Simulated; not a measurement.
## MgF2 (P4_2/mnm):V_Mg, thermodynamic levels from a 72-atom cell

Charge states of V_Mg in MgF2 (P4_2/mnm), set against the band edges. Model: a cell of 72 host atoms with 1 Mg taken out.

Program: an electronic-structure code. Level of theory: place-levels on PBEsol runs: charge-transition levels and formation energies with image-charge correction and potential alignment at the atomic sites; PAW set soft_1. Results are calculated unless marked as measured.

In doubt: warnings of the run leave room for a lower electronic state (in some of the runs), so energies may not be the lowest and differences between runs may mislead.

## Step 1: Starting point

The cell holds 71 atoms: 23 Mg and 48 F. Cell: a = 9.140 Å, b = 9.140 Å, c = 9.053 Å, α = 90.0°, β = 90.0°, γ = 90.0°. It derives from MgF2 (space group P4_2/mnm). Nearest the centre at fractional (0.500, 0.500, 0.667): F15 at 1.96 Å, F70 at 1.96 Å, F48 at 1.97 Å, F28 at 1.97 Å, F54 at 1.97 Å, F34 at 1.97 Å, Mg62 at 3.02 Å, Mg56 at 3.02 Å.

Structure file:

```xyz
71
Lattice="9.1396 0.0000 0.0000 0.0000 9.1396 0.0000 0.0000 0.0000 9.0531" Properties=species:S:1:pos:R:3 pbc="T T T"
Mg    2.2849    2.2849    1.5088
Mg    0.0000    0.0000    0.0000
F     3.1830    3.1830    0.0000
F     3.6716    0.8981    1.5088
F     1.3868    1.3868    0.0000
F     0.8981    3.6716    1.5088
Mg    2.2849    2.2849    4.5265
Mg    0.0000    0.0000    3.0177
F     3.1830    3.1830    3.0177
F     3.6716    0.8981    4.5265
F     1.3868    1.3868    3.0177
F     0.8981    3.6716    4.5265
Mg    2.2849    2.2849    7.5442
Mg    0.0000    0.0000    6.0354
F     3.1830    3.1830    6.0354
F     3.6716    0.8981    7.5442
F     1.3868    1.3868    6.0354
F     0.8981    3.6716    7.5442
Mg    2.2849    6.8547    1.5088
Mg    0.0000    4.5698    0.0000
F     3.1830    7.7528    0.0000
F     3.6716    5.4679    1.5088
F     1.3868    5.9565    0.0000
F     0.8981    8.2414    1.5088
Mg    2.2849    6.8547    4.5265
Mg    0.0000    4.5698    3.0177
F     3.1830    7.7528    3.0177
F     3.6716    5.4679    4.5265
F     1.3868    5.9565    3.0177
F     0.8981    8.2414    4.5265
Mg    2.2849    6.8547    7.5442
Mg    0.0000    4.5698    6.0354
F     3.1830    7.7528    6.0354
F     3.6716    5.4679    7.5442
F     1.3868    5.9565    6.0354
F     0.8981    8.2414    7.5442
Mg    6.8547    2.2849    1.5088
Mg    4.5698    0.0000    0.0000
F     7.7528    3.1830    0.0000
F     8.2414    0.8981    1.5088
F     5.9565    1.3868    0.0000
F     5.4679    3.6716    1.5088
Mg    6.8547    2.2849    4.5265
Mg    4.5698    0.0000    3.0177
F     7.7528    3.1830    3.0177
F     8.2414    0.8981    4.5265
F     5.9565    1.3868    3.0177
F     5.4679    3.6716    4.5265
Mg    6.8547    2.2849    7.5442
Mg    4.5698    0.0000    6.0354
F     7.7528    3.1830    6.0354
F     8.2414    0.8981    7.5442
F     5.9565    1.3868    6.0354
F     5.4679    3.6716    7.5442
Mg    6.8547    6.8547    1.5088
Mg    4.5698    4.5698    0.0000
F     7.7528    7.7528    0.0000
F     8.2414    5.4679    1.5088
F     5.9565    5.9565    0.0000
F     5.4679    8.2414    1.5088
Mg    6.8547    6.8547    4.5265
Mg    4.5698    4.5698    3.0177
F     7.7528    7.7528    3.0177
F     8.2414    5.4679    4.5265
F     5.9565    5.9565    3.0177
F     5.4679    8.2414    4.5265
Mg    6.8547    6.8547    7.5442
F     7.7528    7.7528    6.0354
F     8.2414    5.4679    7.5442
F     5.9565    5.9565    6.0354
F     5.4679    8.2414    7.5442
```

Screening for the image-charge correction: ε∞ = (2.03, 2.03, 2.06), ε0 = (5.73, 5.73, 4.84), from a response run on this crystal (DFPT, PBEsol) at that run's own cell.

The relaxed host is scaled by −1.5 % along all axes; the dielectric constants are those of the unstrained host.

The cell's shortest repeat is 9.1 Å.

## Step 2: The runs of each charge state

A transition level is the Fermi level at which two charge states cost the same, so each charge needs its own total energy, at its own relaxed structure.

Each atom starts 0.05 Å or so off its site in a random direction: a symmetric start keeps its symmetry, and would miss off-centre moves and Jahn–Teller distortions. Forces are taken at one point at (¼, ¼, ¼). The cell holds 2 electrons more than the neutral one, with a uniform background that keeps it neutral on the whole.

The sampling was tested on the host first: at the k-points planned (1x1x1 shifted 0.25 0.25 0.25) its energy lies 0.000 eV an atom from the dense-mesh value, under the bound of 0.02 eV set for this test; that bounds the host's error, not the defect's.

One state's input; the others differ in charge, spin, start and seed, and in occupations where the table says so.

The input, qm2.relax/input.yaml:

```yaml
crystal:
  lattice:
    - [4.56977809, 0.0, 0.0]
    - [0.0, 4.56977809, 0.0]
    - [0.0, 0.0, 3.01768657]
  atoms:
    - { symbol: Mg, position: [0.5, 0.5, 0.5] }
    - { symbol: Mg, position: [0.0, 0.0, 0.0] }
    - { symbol: F, position: [0.69653738, 0.69653738, 0.0] }
    - { symbol: F, position: [0.80346262, 0.19653738, 0.5] }
    - { symbol: F, position: [0.30346262, 0.30346262, 0.0] }
    - { symbol: F, position: [0.19653738, 0.80346262, 0.5] }
  supercell: [2, 2, 3]
  defects: [{ vacancy: 67 }]
total_charge: -2
basis:
  ecutwfc: 420
  xc_grid: 2
hamiltonian:
  xc: pbesol
  pseudopotentials: { kind: paw, paw: { folder: soft_1 }, xc_functional: pbe }
kpoints:
  mp_grid: { grid: [1, 1, 1], shift: [0.25, 0.25, 0.25] }
scf:
  occupations: { method: fixed }
  max_iter: 60
output:
  forces: true
  charged_corrections: { epsilon: [2.03, 2.03, 2.06], static_epsilon: [5.73, 5.73, 4.84] }
relax:
  f_tol: 0.02
  max_steps: 80
  random_displacement: { amplitude: 0.05, seed: 2898 }
checkpoint:
  write: "../qm2.relax.run"
  compress: false
  write_wavefunctions: true
  write_every: 100000
```

Run with:

```
dft run input.yaml --threads 4 --pin off --max-ram 15073MiB --backend cpu --events-out ev --progress --plain --runs-dir out
```

The relaxed structure is kept and the sampling changed to a 2×2×2 shifted mesh.

The run of this state that the levels use, under PBEsol:

The input, qm2.point/input.yaml:

```yaml
crystal:
  checkpoint: "../qm2.relax.run"
  host: checkpoint
total_charge: -2
basis:
  ecutwfc: 420
  xc_grid: 2
hamiltonian:
  xc: pbesol
  pseudopotentials: { kind: paw, paw: { folder: soft_1 }, xc_functional: pbe }
kpoints:
  mp_grid: { grid: [2, 2, 2], shift: [0.5, 0.5, 0.5] }
scf:
  occupations: { method: fermi_dirac, width: 0.01 }
  max_iter: 60
output:
  forces: true
  eigenvalues: true
  charged_corrections:
    epsilon: [2.03, 2.03, 2.06]
    static_epsilon: [5.73, 5.73, 4.84]
    defect_position: [0.5, 0.5, 0.666667]
  eigenstates: { localisation: true }
  populations: true
checkpoint:
  read: "../qm2.relax.run"
  write: "../qm2.point.run"
  compress: false
  write_wavefunctions: false
  write_every: 100000
```

Relaxations under PBEsol at one point at (¼, ¼, ¼); times on 4 threads of Arm Neoverse V2, shared host:

| charge | moment (μB) | occupations | outcome | steps | largest displacement against the far atoms (Å) | time |
| --- | --- | --- | --- | --- | --- | --- |
| −2 | 0 | fixed | converged | 5 | 0.21 | 55 s |
| −1 | 1 | fixed | converged | 5 | 0.14 | 3.9 min |
| 0 | 0 | fixed | not converged | - | - | 44 s |
| 0 | 0 | fermi-dirac | converged | 5 | 0.13 | 2 min |
| +1 | 1 | fixed | not converged | - | - | 1.9 min |
| +1 | 1 | fermi-dirac | converged | 6 | 0.15 | 11 min |
| 0 | 2 | fixed | converged | 6 | 0.13 | 4.6 min |

Single points under PBEsol at a 2×2×2 shifted mesh; times on 4 threads of Arm Neoverse V2, shared host:

| charge | moment (μB) | occupations | outcome | time |
| --- | --- | --- | --- | --- |
| −2 | 0 | fermi-dirac | converged | 60 s |
| −1 | 1 | fermi-dirac | converged | 4.4 min |
| 0 | 0 | fermi-dirac | converged | 1.7 min |
| +1 | 1 | fermi-dirac | converged | 5.2 min |
| 0 | 2 | fermi-dirac | converged | 5.3 min |

Distances (Å) from the ideal centre to the nearest atoms after relaxation with PBEsol:

```csv
charge,moment (μB),1.,2.,3.,4.,5.,6.
−2,0,F 1.98,F 1.99,F 2.18,F 2.18,F 2.18,F 2.18
−1,1,F 1.94,F 1.95,F 2.11,F 2.11,F 2.11,F 2.11
0,0,F 1.93,F 1.93,F 2.09,F 2.09,F 2.10,F 2.10
0,2,F 1.90,F 1.90,F 2.10,F 2.10,F 2.10,F 2.10
+1,1,F 1.90,F 1.90,F 2.05,F 2.05,F 2.10,F 2.12
```

## Step 3: Levels against the band edges, PBEsol

A charged cell interacts with its images and the background, and its potential has another zero than the host's. place-levels removes the first by a point-charge model, screened by the static dielectric constant since the ions have relaxed around the charge, and the second by comparing potentials at atoms far from the defect.

The host is a run of the defect-free crystal in the same cutoffs, grids and k-points, so that basis and sampling errors cancel in part in the differences. Its band edges come from a run of the primitive cell that searches the zone for them. The host is run in a cell of 18 atoms on a matching mesh. Chemical potentials are energies per atom of Mg (hcp), run with the same functional and cutoff.

The input, levels.point.yaml:

```yaml
host:
  run: host.point.run
  levels_from: { run: edges.point.run }
states: [qm2.point.run, qm1_M1.point.run, q0.point.run, qp1_M1.point.run, q0_M2.point.run]
geometry_from:
  qm2.point.run: qm2.relax.run
  qm1_M1.point.run: qm1_M1.relax.run
  q0.point.run: q0.relax_smeared.run
  qp1_M1.point.run: qp1_M1.relax_smeared.run
  q0_M2.point.run: q0_M2.relax.run
  host.point.run: host.relax.run
chemical_potentials:
  Mg:
    energy: -1912.054729
    dataset: "<sha256 of the dataset>"
epsilon: [2.03, 2.03, 2.06]
static_epsilon: [5.73, 5.73, 4.84]
vertical:
  - { from: qm2.point.run, to: qm2.point_neutral.run }
  - { from: qm1_M1.point.run, to: qm1_M1.point_neutral.run }
  - { from: qp1_M1.point.run, to: qp1_M1.point_neutral.run }
```

Run with:

```
dft place-levels levels.point.yaml -- --threads 4 --pin off --max-ram 15073MiB
```

Numbers of over 12 decimals in the logs are rounded to 6 here.

What it wrote:

```text
[... repeated set-up lines and file paths are left out, and long positions are rounded to six places ...]
(+1/0) 0.000 eV above the valence edge (-0.348 eV without the band-filling correction), 7.193 eV under the conduction edge
(0/-1) 0.537 eV above the valence edge, 6.656 eV under the conduction edge
(-1/-2) 1.710 eV above the valence edge, 5.483 eV under the conduction edge
formation energy of charge +1: +13.280 eV with the Fermi level at the valence edge
formation energy of charge 0: +13.280 eV with the Fermi level at the valence edge
formation energy of charge -1: +13.817 eV with the Fermi level at the valence edge
formation energy of charge -2: +15.527 eV with the Fermi level at the valence edge
vertical -2 to 0: no energy, since no alignment is typed
  the change from vertical[0].from (qm2.point.run) to vertical[0].to (qm2.point_neutral.run): by its potential at epsilon [2.03, 2.03, 2.06] it stands at 0.501 0.500 0.667, with an rms radius of about 4.4 Å (2.4 2.4 2.7 Å across the planes of the cell's [...]
vertical -1 to 0: no energy, since no alignment is typed
  the change from vertical[1].from (qm1_M1.point.run) to vertical[1].to (qm1_M1.point_neutral.run): by its spins about the atoms it stands at 0.500 0.500 0.667, with an rms radius of about 2.8 Å (1.6 1.6 1.8 Å across the planes of the cell's vectors); [...]
vertical +1 to 0: no energy, since no alignment is typed
  the change from vertical[2].from (qp1_M1.point.run) to vertical[2].to (qp1_M1.point_neutral.run): by its potential at epsilon [2.03, 2.03, 2.06] it stands at 0.522 0.472 0.694, with an rms radius of about 4.7 Å (2.7 2.7 2.8 Å across the planes of the cell's [...]
  edges by pbesol of host.levels_from (edges.point.run), its mesh sampled to repeats of 27.16 Å (the valence edge +0.106 eV and the conduction edge -0.600 eV from those of the host's own run), gap 7.193 eV; the host is sampled to repeats of 25.73 Å
  the defect's cells are sampled to repeats of 25.73 Å, like sampling
  charge +1: -82507.2181 eV with its correction of -0.118 eV, at epsilon [5.73, 5.73, 4.84], aligned at sites: -0.5310 eV, mean over 39 atomic sites at or beyond 4.53 Å from the defect at [0.5000, 0.5000, 0.6667], with +0.000153 for the charge's moments and [...]
  states[3] (qp1_M1.point.run): levels filled in part (TS 0.004 eV): its energy is of no whole electron's
  charge 0: +0.000 eV for its dipole among its images, +0.000 omitted
  states[4] (q0_M2.point.run): levels filled in part (TS 0.005 eV): its energy is of no whole electron's
  charge -1: -82501.7261 eV with its correction of +0.698 eV, at epsilon [5.73, 5.73, 4.84], aligned at sites: -0.2844 eV, mean over 39 atomic sites at or beyond 4.53 Å from the defect at [0.5000, 0.5000, 0.6667], with -0.010780 for the charge's moments and [...]
  states[1] (qm1_M1.point.run): levels filled in part (TS 0.008 eV): its energy is of no whole electron's
  charge -2: -82497.3647 eV with its correction of +2.134 eV, at epsilon [5.73, 5.73, 4.84], aligned at sites: -0.2408 eV, mean over 39 atomic sites at or beyond 4.53 Å from the defect at [0.5000, 0.5000, 0.6667], with -0.017678 for the charge's moments and [...]
  charge 0: states[2] (q0.point.run) stands 0.164 eV higher, with a moment of 0.00 μB against 2.00
  states[2] (q0.point.run): levels filled in part (TS 0.020 eV): its energy is of no whole electron's
  of states[3] (qp1_M1.point.run): it parts from the run at its places by a charge that spreads by about 2.8 Å along one vector (1.6 Å or more is wide), by its potential at epsilon [2.03, 2.03, 2.06], taken for that of held ions (one typed too small widens [...]
  of states[1] (qm1_M1.point.run): it parts from the run at its places by a charge that spreads by about 1.8 Å along one vector (1.6 Å or more is wide), by the spins about the atoms, where the cell does not tell a trapped carrier from a band state. [...]
  of states[0] (qm2.point.run): it parts from the run at its places by a charge that spreads by about 2.7 Å along one vector (1.6 Å or more is wide), by its potential at epsilon [2.03, 2.03, 2.06], taken for that of held ions (one typed too small widens it), [...]
  of vertical[0].from (qm2.point.run): its displacements don't fall off away from the defect: farther atoms stand 0.01 Å off the host's places. [...]
  vertical[0].to (qm2.point_neutral.run): levels filled in part (TS 0.013 eV): its energy is of no whole electron's
  of vertical[0].to (qm2.point_neutral.run): its displacements don't fall off away from the defect: farther atoms stand 0.01 Å off the host's places. [...]
  vertical[1].from (qm1_M1.point.run): levels filled in part (TS 0.008 eV): its energy is of no whole electron's
  of vertical[1].from (qm1_M1.point.run): it parts from the run at its places by a charge that spreads by about 1.8 Å along one vector (1.6 Å or more is wide), by the spins about the atoms, where the cell does not tell a trapped carrier from a band state. [...]
  vertical[1].to (qm1_M1.point_neutral.run): levels filled in part (TS 0.017 eV): its energy is of no whole electron's
  vertical[2].from (qp1_M1.point.run): levels filled in part (TS 0.004 eV): its energy is of no whole electron's
  of vertical[2].from (qp1_M1.point.run): its displacements don't fall off away from the defect: farther atoms stand 0.01 Å off the host's places. [...]
  vertical[2].to (qp1_M1.point_neutral.run): levels filled in part (TS 0.024 eV): its energy is of no whole electron's
  of vertical[2].to (qp1_M1.point_neutral.run): its displacements don't fall off away from the defect: farther atoms stand 0.01 Å off the host's places. [...]
```

Wall time 0.45 s (4 threads of Arm Neoverse V2, shared host).

Levels between the charges placed, in eV above the valence top:

|  | gap (eV) | (+1/0) | (0/−1) | (−1/−2) |
| --- | --- | --- | --- | --- |
| PBEsol | 7.19 | 0.00 | 0.54 | 1.71 |

Corrections by state:

| charge | moment (μB) | image terms and alignment (eV) | band filling (eV) | ε used | over the lowest of its charge, as the program ranks them, band filling apart (eV) |
| --- | --- | --- | --- | --- | --- |
| +1 | 1.0 | -0.118 | -0.348 | principal values (4.84, 5.73, 5.73) | 0.000 |
| 0 | 2.0 | 0.000 | - | - | 0.000 |
| −1 | 1.0 | 0.698 | - | principal values (4.84, 5.73, 5.73) | 0.000 |
| −2 | 0.0 | 2.134 | - | principal values (4.84, 5.73, 5.73) | 0.000 |
| 0 | 0.0 | 0.000 | - | - | 0.164 |

The charged structures listed were also run neutral, and place-levels reads from each pair, by the potential or the spins, how wide the charge is by which they differ; that can be the carrier of either run.

```
charge  rms radius (Å)  spread where it is widest against the cell (Å)  wide from (Å)  reading
    +1             4.7                                            2.84           1.57     wide
    −1             2.8                                            1.75           1.57     wide
    −2             4.4                                            2.71           1.57     wide
```

The neutral runs of these pairs need not share the spin of the lowest neutral state, and very wide values only mean spread over the cell.

From the program's caveats on the states, each cut to its opening words:

- charge +1 (1 μB): it parts from the run at its places by a charge that spreads by about 2.8 Å along one vector (1.6 Å or more is wide), by its potential at epsilon [2.03, 2.03, [...]
- charge +1 (1 μB): a band-filling correction moves a carrier to the host's band edge, which changes its energy by -0.348 eV
- charge +1 (1 μB), −2: its displacements don't fall off away from the defect: farther atoms stand 0.01 Å off the host's places
- charge +1 (1 μB): its moments are held at its close (magnetization.spin_locking), by a field of 0.029 eV a Bohr magneton, and its energy and levels are of the state that this [...]
- charge −1 (1 μB): it parts from the run at its places by a charge that spreads by about 1.8 Å along one vector (1.6 Å or more is wide), by the spins about the atoms, where the [...]
- charge −2: it parts from the run at its places by a charge that spreads by about 2.7 Å along one vector (1.6 Å or more is wide), by its potential at epsilon [2.03, 2.03, [...]

Chemical potentials of the elements' reference phases, run alike. Formation energies (elemental references), with the Fermi level at the valence top and at the conduction bottom (gap 7.19 eV):

| charge | at valence top (eV) | at conduction bottom (eV) | correction included (eV) |
| --- | --- | --- | --- |
| +1 | 13.28 | 20.47 | -0.47 |
| 0 | 13.28 | 13.28 | 0.00 |
| −1 | 13.82 | 6.62 | 0.70 |
| −2 | 15.53 | 1.14 | 2.13 |

(Fermi level (eV), lowest formation energy (eV)): (0.00, 13.28), (0.65, 13.16), (1.31, 12.51), (1.96, 11.61), (2.61, 10.30), (3.27, 8.99), (3.93, 7.67), (4.58, 6.37), (5.23, 5.06), (5.89, 3.75), (6.54, 2.45), (7.19, 1.14)

## Step 4: What came out

| Quantity | Value |
| --- | --- |
| gap of the host | 7.19 eV (PBEsol) |
| level (plus 1/0) | 0.00 eV above the valence top (-0.35 eV above the valence top without the band-filling term) |
| level (0/minus 1) | 0.54 eV above the valence top |
| level (minus 1/minus 2) | 1.71 eV above the valence top |
| lowest of the charges placed, just above the valence top (0.02 eV) | 0 |
| lowest of the charges placed, just below the conduction bottom (0.02 eV) | −2 |
| lowest formation energy at mid-gap of the charges run, elemental references | 8.33 eV |

**Reading.** Of the charges placed (−2, −1, 0 and +1), the lowest changes at 0.54 eV (0/−1) and 1.71 eV (−1/−2) above the valence top, in a gap of 7.19 eV. (0/−1) lies nearer to a band edge than the share of the finite-size correction in it (0.70 eV), and that correction holds for a localised charge alone. Charges below −2 were not placed, so these runs say nothing of levels that involve them. States placed: +1 at 1 μB; 0 at 2 μB and 0 μB; −1 at 1 μB; −2 at 0 μB. Other spin states or structures, where not listed, weren't placed. The program finds carriers beyond a band edge of the host and adds a band-filling term at charge +1 (-0.35 eV); steps to such a charge show no bound level, and a defect level inside a band would be read the same way. Corrections reach 2.1 eV, so the cell is small for these charges and their levels are rough. What this leaves open: PBEsol makes the gap too small and tends to spread out bound carriers; where a gas molecule sets a chemical potential or the host's formation energy, its binding is uncorrected.

[Logs are printed without paths, hosts, clocks, repeated set-up lines and the standing remarks that a program may print on its own settings, such as how far it seeks lower states.]

[Hosts, paths, dates, database ids (printed as entryN), source tags and the programs' standing remarks are cut or masked in the printed files.]

[Where a table of states has a column of steps, it counts the stored structures, which are thinned; the runs took as many ionic steps or more.]

[A defect's name tells the site on which it was built; relaxed atoms can leave that site.]

[For some hosts the program warned that the k-mesh of the response run may be too coarse for force constants and the static dielectric constant; such warnings are not shown here.]
